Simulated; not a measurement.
# Screening in SrZrS3 (Pnma), part 2 of 2

Wanted: ε∞ of SrZrS3 (Pnma) from perturbation theory, a sum over states and the RPA step of G0W0, with cost.

Linear response on LDA, plane waves, PAW. Known limits of the many-body steps: not at the basis limit; no spin-orbit coupling; coarse k mesh.

So far. Step 2 (Response to a homogeneous field): One over ε∞ averages 0.12, well under the quarter of exact exchange in PBE0, which by this rule of thumb may open the gap too far. Step 3 (Independent-particle spectrum): The sum gives ε∞ = 8.71, 10.47 and 8.95 without local fields.

## Step 4: RPA screening from the G0W0 run

G0W0 replaces the xc potential by the self-energy, built once from these orbitals. Only a window of levels is corrected, while the sums run over the empty bands that the input names.

This step: G0W0 on LDA, plane waves, PAW.

input.yaml reads:

```yaml
crystal:
  lattice:
    - [8.504, 0.0, 0.0]
    - [0.0, 3.82, 0.0]
    - [0.0, 0.0, 13.917]
  atoms:
    - { symbol: Sr, position: [0.0639569383, 0.25, 0.1809669861] }
    - { symbol: Sr, position: [0.9360430617, 0.75, 0.8190330139] }
    - { symbol: Sr, position: [0.5639569383, 0.25, 0.3190330139] }
    - { symbol: Sr, position: [0.4360430617, 0.75, 0.6809669861] }
    - { symbol: Zr, position: [0.6733195468, 0.75, 0.0554089213] }
    - { symbol: Zr, position: [0.1733195468, 0.75, 0.4445910787] }
    - { symbol: Zr, position: [0.8266804532, 0.25, 0.5554089213] }
    - { symbol: Zr, position: [0.3266804532, 0.25, 0.9445910787] }
    - { symbol: S, position: [0.6626736242, 0.75, 0.4842720432] }
    - { symbol: S, position: [0.2073510717, 0.25, 0.7845789962] }
    - { symbol: S, position: [0.4866046753, 0.25, 0.1053468256] }
    - { symbol: S, position: [0.9866046753, 0.25, 0.3946531744] }
    - { symbol: S, position: [0.3373263758, 0.25, 0.5157279568] }
    - { symbol: S, position: [0.0133953247, 0.75, 0.6053468256] }
    - { symbol: S, position: [0.1626736242, 0.75, 0.0157279568] }
    - { symbol: S, position: [0.7073510717, 0.25, 0.7154210038] }
    - { symbol: S, position: [0.2926489283, 0.75, 0.2845789962] }
    - { symbol: S, position: [0.7926489283, 0.75, 0.2154210038] }
    - { symbol: S, position: [0.8373263758, 0.25, 0.9842720432] }
    - { symbol: S, position: [0.5133953247, 0.75, 0.8946531744] }
kpoints:
  mp_grid: { grid: [2, 4, 2] }
hamiltonian:
  xc: lda
scf:
  occupations: { method: fixed }
gw:
  n_empty_bands: 1349
  ecut_chi: 120.0
  qp_bands: [v2, c2]
  qp_kpoints: band_edges
  screening: { model: contour_deformation }
```

Started as:

```bash
dft run input.yaml --threads 32 --pin off --max-ram 129024MiB --backend cuda --events-out ev --progress --plain --runs-dir out --devices 1 --max-vram 157GiB  # rebuilt from the run's record
```

Numbers of over 12 decimals in the logs are rounded to 6 here.

Log:

```text
GPUs: using 1 of 1 available (devices: 1).
[...]
GPU FFT provider: cuFFT
GPU libraries: cuBLAS 13.8.1, cuFFT 12.4.0, cuSOLVER 12.3.2
[...]
Crystal: 20 atoms, lattice volume = 452.098 Å³
Basis set: ecut = 420 eV, 8843 PW (Γ)
Bands: 100, of which v1, the nominal top of the filled ones, is band 80 counted from 1 (79 counted from 0)
Symmetry: 8 space group operations
[...]
k-points: 12 of 16
[...]
1    82      8.4491    -9.0693    -4.2938   -13.9613  0.7568     9.0556     9.0474  root
[...]
8    79      7.2068   -17.8792     1.9072   -15.5653  0.7367     6.7961     6.8002  root
     8    80      7.2068   -17.8792     1.9072   -15.5653  0.7367     6.7961     6.8002  root
     8    81      9.3826   -10.0139    -4.6975   -15.3861  0.7456    10.0692    10.0573  root
     8    82      9.3826   -10.0139    -4.6975   -15.3861  0.7456    10.0692    10.0573  root
[key lines of the parts left out:]
SCF converged after 8 iterations
Free energy (F): -40559.086028 eV
Fermi energy:    7.930449 eV
```

The job ended after 51 s (1 × NVIDIA GB200 with 32 threads of Arm Neoverse V2, shared host; peak memory 7.6 GiB).

This step gave:

| Quantity | Value |
| --- | --- |
| bands summed | 1429 |
| RPA ε∞ on this mesh (eigenvalues) | 7.158, 7.453, 10.56 |
| plane waves in the screening matrix | 1349 |
| G0W0 gap on the mesh | 1.332 eV |
| k of the valence top | 0, 0, 0 |
| k of the conduction bottom | 0, 0, 0 |
| starting gap on the mesh | 0.3730 eV |
| least direct G0W0 gap on the computed points | 1.332 eV |

The gap on the mesh goes from 0.37 eV to 1.33 eV, a correction of +0.96 eV. Between the two edge states, bare exchange in place of the xc potential would open the gap by 6.86 eV, and correlation takes back 5.90 eV.

Mean over the mesh in bins of 0.25 1/Å. Static inverse dielectric function, diagonal against length of q+G:

```
length of q+G (Å⁻¹)  static inverse dielectric function, diagonal
               0.30                                         0.160
               0.53                                         0.198
               0.80                                         0.262
               0.99                                         0.317
               1.25                                         0.391
               1.50                                         0.464
               1.75                                         0.532
               2.00                                         0.597
               2.25                                         0.656
               2.51                                         0.708
               2.76                                         0.749
               3.01                                         0.784
               3.26                                         0.815
               3.50                                         0.841
               3.75                                         0.866
               4.00                                         0.888
               4.25                                         0.907
               4.51                                         0.925
               4.75                                         0.939
               5.00                                         0.950
               5.25                                         0.960
               5.49                                         0.968
```

## Step 5: The values together

Times are wall times on 1 × NVIDIA GB200 with 32 threads of Arm Neoverse V2, shared host, good to a factor of about two.

```
                                          method                            mesh  ε∞, low  middle   high  mean  time
perturbation theory (local fields and xc kernel)  4×6×2 (response on 336 points)     7.45    7.56   9.70  8.23  14 s
               sum over states (no local fields)                           4×6×2     8.71    8.95  10.47  9.38  11 s
           RPA with local fields, on the GW mesh                           2×4×2     7.16    7.45  10.56  8.39  51 s
```

## Step 6: Results

```json
{"perturbation theory (local fields and xc kernel)": "7.45, 7.56, 9.70", "sum over states (no local fields)": "8.71, 8.95, 10.47", "RPA with local fields, on the GW mesh": "7.16, 7.45, 10.56"}
```

What this shows: Mean Born effective charge: Sr1 2.73, Zr5 5.23, S9 -2.78, S10 -2.48, S11 -2.70 e. The most distinct maxima of the ε₂ (xx) lie at 2.6, 6.0 and 21.7 eV, the highest at 6 eV. Distinct peaks of the loss function (xx) stand at 17.1 and 24.6 eV; the one at 24.6 eV is strongest. The sum without local fields gives 9.38 in the mean against 8.23 by perturbation theory; local fields lower ε∞ and the xc kernel gives part of it back, though the sum also carries the error of its own mesh. The RPA values on the 2×4×2 mesh average 1.02 times those of perturbation theory (means 8.39 and 8.23, which can hide unlike anisotropies). Without the xc kernel RPA should lie a little lower; it lies higher here. Perturbation theory sums its response on a denser mesh of its own, so the coarser sum of the GW run is the likely cause. LDA usually puts the gap too low, which tends to raise ε∞. Ions are clamped, so the lattice part of the static constant is not in these numbers.

[Paths, hosts, dates, memory and timing lines, banners, echoed tables and standing remarks are left out of the program output.]

[Logs are printed without paths, hosts, clocks, repeated set-up lines and the standing remarks that a program may print on its own settings, such as how far it seeks lower states.]

[Runs of the session that timed out or met a known fault of the program may be left out.]

[Cells called generated may have been cut or substituted from an entry of the Crystallography Open Database or the Materials Project.]

[Hosts, paths, dates, database ids (printed as entryN), source tags and the programs' standing remarks are cut or masked in the printed files.]
